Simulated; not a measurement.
## The antisite Se_Cd in CdSe (P6_3mc) at charge −1

Wanted: the geometry of Se_Cd at charge −1 in CdSe (P6_3mc), and the states that it brings. We take a cell of 72 host atoms with 1 Cd taken out and 1 Se put in.

Method: plane-wave PAW DFT, r2SCAN and PBEsol; relaxation and single points of a defect supercell at fixed charge in a uniform background.

**1. Set-up**

The cell holds 72 atoms: 35 Cd and 37 Se. Cell: a = 13.023 Å, b = 13.023 Å, c = 14.159 Å, α = 90.0°, β = 90.0°, γ = 120.0°. It derives from CdSe (space group P6_3mc). Nearest the centre at fractional (0.444, 0.556, 0.500): Se37 at 0.00 Å, Se12 at 2.66 Å, Se44 at 2.66 Å, Se36 at 2.66 Å, Se39 at 2.66 Å, Cd14 at 4.34 Å, Cd46 at 4.34 Å, Cd10 at 4.34 Å. The cell carries charge −1.

Structure file:

```xyz
72
Lattice="13.0227 0.0000 0.0000 -6.5113 11.2780 0.0000 0.0000 0.0000 14.1593" Properties=species:S:1:pos:R:3 pbc="T T T"
Cd    0.0000    2.5062    0.0004
Cd    2.1704    1.2531    3.5402
Se    0.0000    2.5062    2.6615
Se    2.1704    1.2531    6.2014
Cd    0.0000    2.5062    7.0801
Cd    2.1704    1.2531   10.6199
Se    0.0000    2.5062    9.7412
Se    2.1704    1.2531   13.2810
Cd   -2.1704    6.2655    0.0004
Cd    0.0000    5.0124    3.5402
Se   -2.1704    6.2655    2.6615
Se    0.0000    5.0124    6.2014
Cd   -2.1704    6.2655    7.0801
Cd    0.0000    5.0124   10.6199
Se   -2.1704    6.2655    9.7412
Se    0.0000    5.0124   13.2810
Cd   -4.3409   10.0249    0.0004
Cd   -2.1704    8.7718    3.5402
Se   -4.3409   10.0249    2.6615
Se   -2.1704    8.7718    6.2014
Cd   -4.3409   10.0249    7.0801
Cd   -2.1704    8.7718   10.6199
Se   -4.3409   10.0249    9.7412
Se   -2.1704    8.7718   13.2810
Cd    4.3409    2.5062    0.0004
Cd    6.5113    1.2531    3.5402
Se    4.3409    2.5062    2.6615
Se    6.5113    1.2531    6.2014
Cd    4.3409    2.5062    7.0801
Cd    6.5113    1.2531   10.6199
Se    4.3409    2.5062    9.7412
Se    6.5113    1.2531   13.2810
Cd    2.1704    6.2655    0.0004
Cd    4.3409    5.0124    3.5402
Se    2.1704    6.2655    2.6615
Se    4.3409    5.0124    6.2014
Se    2.1704    6.2655    7.0801
Cd    4.3409    5.0124   10.6199
Se    2.1704    6.2655    9.7412
Se    4.3409    5.0124   13.2810
Cd    0.0000   10.0249    0.0004
Cd    2.1704    8.7718    3.5402
Se    0.0000   10.0249    2.6615
Se    2.1704    8.7718    6.2014
Cd    0.0000   10.0249    7.0801
Cd    2.1704    8.7718   10.6199
Se    0.0000   10.0249    9.7412
Se    2.1704    8.7718   13.2810
Cd    8.6818    2.5062    0.0004
Cd   10.8522    1.2531    3.5402
Se    8.6818    2.5062    2.6615
Se   10.8522    1.2531    6.2014
Cd    8.6818    2.5062    7.0801
Cd   10.8522    1.2531   10.6199
Se    8.6818    2.5062    9.7412
Se   10.8522    1.2531   13.2810
Cd    6.5113    6.2655    0.0004
Cd    8.6818    5.0124    3.5402
Se    6.5113    6.2655    2.6615
Se    8.6818    5.0124    6.2014
Cd    6.5113    6.2655    7.0801
Cd    8.6818    5.0124   10.6199
Se    6.5113    6.2655    9.7412
Se    8.6818    5.0124   13.2810
Cd    4.3409   10.0249    0.0004
Cd    6.5113    8.7718    3.5402
Se    4.3409   10.0249    2.6615
Se    6.5113    8.7718    6.2014
Cd    4.3409   10.0249    7.0801
Cd    6.5113    8.7718   10.6199
Se    4.3409   10.0249    9.7412
Se    6.5113    8.7718   13.2810
```

The host's dielectric constants go in as inputs: (8.02, 8.02, 8.09) for the electrons alone, (11.43, 11.43, 12.09) with the ions, computed on the host (DFPT, PBEsol, on the r2SCAN cell), and a cell off the functional's own equilibrium shifts the ionic part.

The cell's shortest repeat is 13.0 Å.

The run is spin-polarised, with the moment locked to 1 μB.

**2. Geometry, r2SCAN**

Each atom starts 0.05 Å or so off its site in a random direction: a symmetric start keeps its symmetry, and would miss off-centre moves and Jahn–Teller distortions. Forces are taken at one point at (¼, ¼, ¼). The cell holds 1 electron more than the neutral one, with a uniform background that keeps it neutral on the whole. The electron count is odd, so at least one spin is unpaired; this run locks the moment at 1 μB.

Input file qm1_M1.relax/input.yaml:

```yaml
crystal:
  lattice:
    - [4.34089839, 0.0, 0.0]
    - [-2.17044919, 3.75932828, 0.0]
    - [0.0, 0.0, 7.07966347]
  atoms:
    - { symbol: Cd, position: [0.33333333, 0.66666667, 5.722e-05] }
    - { symbol: Cd, position: [0.66666667, 0.33333333, 0.50005722] }
    - { symbol: Se, position: [0.33333333, 0.66666667, 0.37594278] }
    - { symbol: Se, position: [0.66666667, 0.33333333, 0.87594278] }
  supercell: [3, 3, 2]
  defects: [{ substitution: { at: 36, symbol: Se } }]
total_charge: -1
basis:
  ecutwfc: 500
  xc_grid: 2
hamiltonian:
  xc: r2scan
  pseudopotentials: { kind: paw, paw: { folder: soft_1 } }
kpoints:
  mp_grid: { grid: [1, 1, 1], shift: [0.25, 0.25, 0.25] }
magnetization:
  spin_polarized: true
  initial_magnetization: 1
  spin_locking: { lock_magnetization: hard }
scf:
  occupations: { method: fixed }
  max_iter: 100
output:
  forces: true
  charged_corrections:
    epsilon: [8.02, 8.02, 8.09]
    static_epsilon: [11.43, 11.43, 12.09]
relax:
  f_tol: 0.02
  max_steps: 80
  random_displacement: { amplitude: 0.05, seed: 1965 }
checkpoint:
  write: "../qm1_M1.relax.run"
  compress: false
  write_wavefunctions: true
  write_every: 100000
```

On the command line:

```
dft run input.yaml --threads 32 --pin off --max-ram 56524MiB --backend cuda --events-out ev --progress --plain --runs-dir out --max-vram 78GiB
```

Output:

```text
[... repeated set-up lines and file paths are left out, and long positions are rounded to six places ...]
Warning: This run holds its total moment fixed (magnetization.spin_locking.lock_magnetization: hard) and mixes its density by anderson or broyden (scf.mixing.algorithm, typed or taken by auto). Slabs  [...]
Engine: dft, aarch64-unknown-linux-gnu
[...]
Pseudopotential: Cd, paw, valence charge 20, recommended cutoff 500 eV (meta_gga), soft_1/Cd.paw
Pseudopotential: Se, paw, valence charge 16, recommended cutoff 500 eV (meta_gga), soft_1/Se.paw
Functional definition: r2SCAN
[...]
Crystal: 72 atoms, lattice volume = 2079.577 Å³
Basis set: ecut = 500 eV, 52785 PW (Γ), exchange–correlation on 192×192×216 points (8 copies of the dense FFT grid, shifted against one another)
Bands: 777, of which v1, the nominal top of the filled ones, is band 647 counted from 1 (646 counted from 0)
[...]
relax step   1: F+E_penalty+E_count = -492122.25707693 eV  Δ(F+E_penalty+E_count) = +0.000e0 eV  max|allowed force component| = 1.372e0 eV/Å  Δτ_max = 0.0000 Å  (15 SCF iters, dr2 threshold 1.00e-5 eV [...]
[... the SCF cycles and remarks between the steps are left out from here to the last step ...]
relax step   6: F+E_penalty+E_count = -492124.47411560 eV  Δ(F+E_penalty+E_count) = -2.011e-1 eV  max|allowed force component| = 3.685e-1 eV/Å  Δτ_max = 0.1947 Å  (8 SCF iters, dr2 threshold 1.00e-4 e [...]
relax step  11: F+E_penalty+E_count = -492124.75175532 eV  Δ(F+E_penalty+E_count) = -4.493e-3 eV  max|allowed force component| = 8.411e-2 eV/Å  Δτ_max = 0.1828 Å  (10 SCF iters, dr2 threshold 1.32e-6  [...]
[...]
SCF 24 converged in 11 iterations: F = -492124.804702 eV  dr2 = 2.47e-8
[...]
relax step  26: F+E_penalty+E_count = -492124.80605403 eV  Δ(F+E_penalty+E_count) = -5.982e-4 eV  max|allowed force component| = 2.478e-2 eV/Å  Δτ_max = 0.0731 Å  (11 SCF iters, accepted)
[...]
SCF 29 converged in 2 iterations: F = -492124.806070 eV  dr2 = 2.69e-8
[...]
```

It took 76 s on 1 × NVIDIA GB200 with 32 threads of Arm Neoverse V2, shared host; peak memory 6.5 GiB.

Step by step (22 of 28):

| step | energy less that of the first step (eV) | largest force component (eV/Å) |
| --- | --- | --- |
| 1 | 0.0000 | 1.3720 |
| 2 | -1.0345 | 0.3375 |
| 4 | -1.6428 | 1.7443 |
| 5 | -2.0159 | 1.0382 |
| 6 | -2.2170 | 0.3685 |
| 7 | -2.3603 | 0.2531 |
| 9 | -2.4835 | 0.1412 |
| 10 | -2.4902 | 0.0716 |
| 11 | -2.4947 | 0.0841 |
| 13 | -2.5041 | 0.0804 |
| 14 | -2.5072 | 0.0626 |
| 15 | -2.5115 | 0.0712 |
| 16 | -2.5165 | 0.0818 |
| 18 | -2.5239 | 0.1683 |
| 19 | -2.5355 | 0.0674 |
| 20 | -2.5400 | 0.0733 |
| 22 | -2.5460 | 0.0222 |
| 23 | -2.5439 | 0.1046 |
| 24 | -2.5476 | 0.0144 |
| 25 | -2.5484 | 0.0297 |
| 27 | -2.5465 | 0.0753 |
| 28 | -2.5490 | 0.0199 |

Relaxation steps 21, 23, 27 were tried and not accepted.

The atoms that moved most (Å, from the sites as typed, ahead of the random displacement, the mean shift of all atoms taken out):

| atom | dx | dy | dz | length |
| --- | --- | --- | --- | --- |
| Se37 | 0.659 | -0.651 | 0.795 | 1.221 |
| Se39 | -0.115 | 0.005 | 0.446 | 0.461 |
| Se36 | 0.216 | -0.148 | -0.195 | 0.326 |
| Se12 | 0.186 | 0.148 | 0.030 | 0.240 |
| Cd69 | -0.166 | -0.025 | -0.118 | 0.205 |
| Cd14 | -0.161 | -0.097 | 0.076 | 0.203 |
| Cd5 | 0.000 | 0.172 | -0.078 | 0.189 |
| Se44 | -0.030 | -0.176 | -0.009 | 0.178 |

The largest force component ends at 0.0199 eV/Å, within the tolerance of 0.02 eV/Å. The energy fell by 2.55 eV, counted from the randomly displaced start.

Neighbours of Se37 at the end:

| atom | distance (Å) |
| --- | --- |
| Se39 | 2.525 |
| Se36 | 2.653 |
| Se12 | 3.145 |
| Cd38 | 3.213 |
| Se44 | 3.492 |
| Cd29 | 3.580 |
| Cd61 | 3.850 |
| Se31 | 3.964 |

**3. Single point**

The relaxed structure is kept and the sampling changed to a 2×2×2 shifted mesh. This run also reports how far each state near the gap is spread, and the spin density at the nuclei.

The sampling is now a 2×2×2 shifted mesh.

Input file qm1_M1.point/input.yaml:

```yaml
crystal:
  checkpoint: "../qm1_M1.relax.run"
  host: checkpoint
total_charge: -1
basis:
  ecutwfc: 500
  xc_grid: 2
hamiltonian:
  xc: r2scan
  pseudopotentials: { kind: paw, paw: { folder: soft_1 } }
kpoints:
  mp_grid: { grid: [2, 2, 2], shift: [0.5, 0.5, 0.5] }
magnetization:
  spin_polarized: true
  initial_magnetization: 1
  spin_locking: { lock_magnetization: hard }
scf:
  occupations: { method: fermi_dirac, width: 0.01 }
  max_iter: 100
output:
  forces: true
  eigenvalues: true
  charged_corrections:
    epsilon: [8.02, 8.02, 8.09]
    static_epsilon: [11.43, 11.43, 12.09]
    defect_position: [0.444444, 0.555556, 0.500029]
  eigenstates: { localisation: true }
  populations: true
  efg: {}
checkpoint:
  read: "../qm1_M1.relax.run"
  write: "../qm1_M1.point.run"
  compress: false
  write_wavefunctions: false
  write_every: 100000
```

Output:

```text
[...]
crystal.checkpoint: the structure is that of <dir>, a `relax` run, at its step 28: its result, under r2scan at a charge of -1 e; 72 atoms read, 0 with a starting moment; crystal.structure_sha256 for t [...]
Cd: output.efg is read without spin–orbit coupling, which moves field gradients at and beside such atoms by some per cent and up to a factor of two; PAW files take it under magnetization.noncollinear  [...]
[...]
Crystal: 72 atoms, lattice volume = 2079.577 Å³
Basis set: ecut = 500 eV, 52785 PW (Γ), exchange–correlation on 192×192×216 points (8 copies of the dense FFT grid, shifted against one another)
[...]
k-points: 4 of 8 (time reversal used)
[...]
SCF iter   1: F=—  HF=-492123.851378 eV  |F-HF|=—  |Δ(HF+E_count)|=         —  Δρ=3.81e-4 (↑3.65e-4 ↓3.81e-4)  dr2=1.28e-2  dr2_τ=5.02e-5  dr2_m=4.00e-5  M=1.000 μB ∫|m|=1.155 μB  β_m=1.20  ethr=1.05e [...]
[...]
SCF 1 converged in 12 iterations: F = -492123.875232 eV  dr2 = 1.08e-8
[...]
SCF converged after 12 iterations
[...]
--- Löwdin populations: 72 sites ---
[...]
spilling = 0.004933 (of n_electrons = 1293.000000)
[...]
```

It took 26 s on 1 × NVIDIA GB200 with 32 threads; peak memory 8.6 GiB; 6.7 min of CPU time.

Under r2SCAN at a 2×2×2 shifted mesh the largest force component on this structure is 0.06 eV/Å.

States next to the filling edge at the first k-point, on the run's own zero (eigenstates.tsv). The participation number counts the atoms that a state is spread over, of 72; bands count from 0.

| spin | band | energy (eV) | occupation | participation | largest share on | share |
| --- | --- | --- | --- | --- | --- | --- |
| down | 640 | 6.174 | 1.00 | 45.1 | Se44 | 0.06 |
| down | 641 | 6.214 | 1.00 | 33.0 | Se44 | 0.10 |
| down | 642 | 6.329 | 1.00 | 41.0 | Se44 | 0.08 |
| down | 643 | 6.377 | 1.00 | 36.5 | Se44 | 0.10 |
| down | 644 | 6.526 | 1.00 | 7.3 | Se36 | 0.28 |
| down | 645 | 7.220 | 1.00 | 3.3 | Se37 | 0.53 |
| down | 646 | 7.994 | 0.00 | 3.6 | Se37 | 0.50 |
| down | 647 | 8.920 | 0.00 | 70.5 | Cd17 | 0.02 |
| down | 648 | 9.421 | 0.00 | 63.7 | Se37 | 0.03 |
| down | 649 | 9.505 | 0.00 | 63.6 | Cd33 | 0.04 |
| down | 650 | 9.697 | 0.00 | 65.4 | Se37 | 0.03 |
| up | 641 | 6.196 | 1.00 | 34.8 | Se44 | 0.10 |
| up | 642 | 6.319 | 1.00 | 41.7 | Se44 | 0.08 |
| up | 643 | 6.355 | 1.00 | 39.6 | Se44 | 0.07 |
| up | 644 | 6.452 | 1.00 | 9.6 | Se36 | 0.24 |
| up | 645 | 7.042 | 1.00 | 4.7 | Se37 | 0.42 |
| up | 646 | 7.104 | 1.00 | 4.2 | Se37 | 0.45 |
| up | 647 | 8.911 | 0.00 | 70.6 | Cd49 | 0.02 |
| up | 648 | 9.393 | 0.00 | 56.5 | Se37 | 0.06 |
| up | 649 | 9.494 | 0.00 | 65.9 | Cd33 | 0.03 |
| up | 650 | 9.676 | 0.00 | 56.6 | Se37 | 0.05 |
| up | 651 | 9.832 | 0.00 | 30.9 | Se37 | 0.12 |

Under r2SCAN at the first k-point of a 2×2×2 shifted mesh, the highest filled state is spin down, spread over 3 of 72 atoms, and the lowest empty one, 0.77 eV above it, is spin down, spread over 4 of 72 atoms.

The largest moments in the atoms' spheres: Se37 0.37, Se12 0.09, Se39 0.04, Se36 0.03, Se63 0.01, Cd34 0.01 μB.

Contact couplings A = (2/3) μ0 ge μB gN μN ρs / (2S h), for each element's most abundant magnetic isotope:

| atom | isotope | distance from the centre (Å) | contact spin density (e/Å³) | A (MHz) |
| --- | --- | --- | --- | --- |
| Se12 | 77Se | 2.42 | 3.32 | 421.0 |
| Cd34 | 111Cd | 4.44 | 0.769 | -108.5 |
| Cd10 | 111Cd | 4.25 | 0.676 | -95.3 |
| Cd14 | 111Cd | 4.51 | 0.548 | -77.3 |
| Se39 | 77Se | 3.11 | 0.546 | 69.3 |
| Cd38 | 111Cd | 4.36 | -0.465 | 65.5 |
| Se36 | 77Se | 2.97 | 0.483 | 61.3 |
| Cd13 | 111Cd | 4.22 | 0.358 | -50.5 |
| Se37 | 77Se | 1.22 | -0.337 | -42.7 |
| Cd61 | 111Cd | 4.35 | 0.209 | -29.5 |

**4. Single point on the relaxed structure, PBEsol**

PBEsol on the same structure is run to see how far the result rests on the functional, though not on the errors that semilocal functionals share; the sampling changes too, to one point at (¼, ¼, ¼), so differences hold both changes. This run also reports how far each state near the gap is spread, and the spin density at the nuclei.

The sampling is now one point at (¼, ¼, ¼).

Input file qm1_M1.pbesol/input.yaml:

```yaml
crystal:
  checkpoint: "../qm1_M1.relax.run"
  host: checkpoint
total_charge: -1
basis:
  ecutwfc: 420
  xc_grid: 2
hamiltonian:
  xc: pbesol
  pseudopotentials: { kind: paw, paw: { folder: soft_1 }, xc_functional: pbe }
kpoints:
  mp_grid: { grid: [1, 1, 1], shift: [0.25, 0.25, 0.25] }
magnetization:
  spin_polarized: true
  initial_magnetization: 1
  spin_locking: { lock_magnetization: hard }
scf:
  occupations: { method: fermi_dirac, width: 0.01 }
  max_iter: 100
output:
  forces: true
  eigenvalues: true
  charged_corrections:
    epsilon: [8.02, 8.02, 8.09]
    static_epsilon: [11.43, 11.43, 12.09]
    defect_position: [0.444444, 0.555556, 0.500029]
  eigenstates: { localisation: true }
  populations: true
  efg: {}
checkpoint:
  write: "../qm1_M1.pbesol.run"
  compress: false
  write_wavefunctions: false
  write_every: 100000
```

Output:

```text
[...]
Crystal: 72 atoms, lattice volume = 2079.577 Å³
Basis set: ecut = 420 eV, 40691 PW (Γ), exchange–correlation on 180×180×192 points (8 copies of the dense FFT grid, shifted against one another)
[...]
SCF iter   2: F=—  HF=-487178.534170 eV  |F-HF|=—  |Δ(HF+E_count)|=    1.85e1  Δρ=1.70e-2 (↑1.70e-2 ↓1.56e-2)  dr2=1.78e1  dr2_m=9.81e-1  M=1.000 μB ∫|m|=1.029 μB  β_m=0.38  ethr=3.10e-3  ⟨swp⟩=3.0  H [...]
[...]
SCF iter   4: F=—  HF=-487171.948837 eV  |F-HF|=—  |Δ(HF+E_count)|=    1.29e0  Δρ=2.64e-3 (↑2.64e-3 ↓2.49e-3)  dr2=3.49e-1  dr2_m=1.49e-2  M=1.000 μB ∫|m|=1.069 μB  β_m=0.60  ethr=2.82e-4  ⟨swp⟩=3.0   [...]
SCF iter   5: F=—  HF=-487171.887154 eV  |F-HF|=—  |Δ(HF+E_count)|=   6.17e-2  Δρ=4.91e-4 (↑4.91e-4 ↓4.89e-4)  dr2=4.09e-2  dr2_m=8.61e-5  M=1.000 μB ∫|m|=1.079 μB  β_m=0.68  ethr=2.70e-5  ⟨swp⟩=3.5   [...]
[...]
SCF 1 converged in 12 iterations: F = -487171.909596 eV  dr2 = 8.46e-8
[...]
SCF converged after 12 iterations
[...]
--- Löwdin populations: 72 sites ---
[...]
spilling = 0.005532 (of n_electrons = 1293.000000)
[...]
```

It took 8.8 s on 1 × NVIDIA GB200 with 32 threads; peak memory 2.5 GiB.

Under PBEsol at one point at (¼, ¼, ¼) the largest force component on this structure is 0.09 eV/Å.

Under PBEsol at one point at (¼, ¼, ¼), the highest filled state is spin down, spread over 3 of 72 atoms, and the lowest empty one, 0.43 eV above it, is spin down, spread over 4 of 72 atoms.

The largest moments in the atoms' spheres: Se37 0.33, Se12 0.09, Se39 0.04, Se36 0.03, Se44 0.01, Cd38 0.01 μB.

Isotropic hyperfine couplings from the contact spin densities (Fermi contact term with core polarisation, no dipolar part), the largest:

| atom | isotope | distance from the centre (Å) | contact spin density (e/Å³) | A (MHz) |
| --- | --- | --- | --- | --- |
| Se12 | 77Se | 2.42 | 2.69 | 341.1 |
| Cd34 | 111Cd | 4.44 | 0.832 | -117.4 |
| Cd10 | 111Cd | 4.25 | 0.731 | -103.1 |
| Cd14 | 111Cd | 4.51 | 0.541 | -76.3 |
| Se37 | 77Se | 1.22 | -0.527 | -66.9 |

From the caveats of place-levels on the r2SCAN run of this state at a 2×2×2 shifted mesh, each cut to its opening words:

- charge −1 (1 μB): its displacements don't fall off away from the defect: farther atoms stand 0.034 Å off the host's places
- charge −1 (1 μB): flagged: stability check not made

**5. What came out**

```json
{
 "charge": "−1",
 "total moment": "1.00 μB, locked in the input",
 "energy gained in the first finished relaxation of this state as set up": "2.55 eV, from the randomly displaced start",
 "largest displacement from the ideal sites (r2SCAN)": "1.22 Å",
 "neighbours of Se37 (r2SCAN)": "Se 2.52, Se 2.65, Se 3.15, Cd 3.21, Se 3.49, Cd 3.58 Å",
 "move of Se37 off its site": "1.22 Å",
 "highest filled state at the first k-point (r2SCAN, 2×2×2 shifted mesh)": "spin down, spread over 3 of 72 atoms",
 "lowest empty state at the first k-point (r2SCAN, 2×2×2 shifted mesh)": "0.77 eV above it, spin down, spread over 4 of 72 atoms",
 "largest moment in an atom's sphere (r2SCAN, 2×2×2 shifted mesh)": "0.37 μB on Se37",
 "largest contact hyperfine coupling (r2SCAN, 2×2×2 shifted mesh)": "421 MHz (77Se, Se12)",
 "highest filled state at the first k-point (PBEsol, one point at (¼, ¼, ¼))": "spin down, spread over 3 of 72 atoms",
 "lowest empty state at the first k-point (PBEsol, one point at (¼, ¼, ¼))": "0.43 eV above it, spin down, spread over 4 of 72 atoms"
}
```

What this shows: At charge −1 the cell relaxes by 2.55 eV from its start (a figure that depends in part on that start) in its first finished relaxation; after the last one (r2SCAN) atoms stand up to 1.22 Å from the ideal sites; at the first k-point (r2SCAN, 2×2×2 shifted mesh) the highest filled state is spread over 3 of 72 atoms and the lowest empty one lies 0.77 eV above it. place-levels (r2SCAN) holds charge −1 at 1 μB, and puts (0/−1) at 1.40 eV (no change of the lowest state) and (−1/−2) at 1.34 eV (no change of the lowest state) above the valence top, with a gap of 1.10 eV. The energy fell by 2.549 eV from the randomly displaced start; against the sites as typed, Se37 ends farthest off, by 1.22 Å, once the mean shift is taken out. Se37 ends 1.22 Å from where it was put, so the defect's name tells the start alone. Against a neutral run at the same places, place-levels reads the difference in charge as narrow (1.44 Å where it is widest against the cell, wide from 1.95 Å); the carrier so read can be that of either run. Under PBEsol at one point at (¼, ¼, ¼), the place-levels run that reads this state adds a band-filling term of -0.20 eV, which it does where it finds carriers beyond a band edge of the host. Limits (r2SCAN results): r2SCAN makes the gap too small and tends to spread out bound carriers; spin–orbit coupling, which can matter with heavy atoms, is left out.

[Logs are printed without paths, hosts, clocks, repeated set-up lines and the standing remarks that a program may print on its own settings, such as how far it seeks lower states.]

[Hosts, paths, dates, database ids (printed as entryN), source tags and the programs' standing remarks are cut or masked in the printed files.]

[A defect's name tells the site on which it was built; relaxed atoms can leave that site.]

[For some hosts the program warned that the k-mesh of the response run may be too coarse for force constants and the static dielectric constant; such warnings are not shown here.]
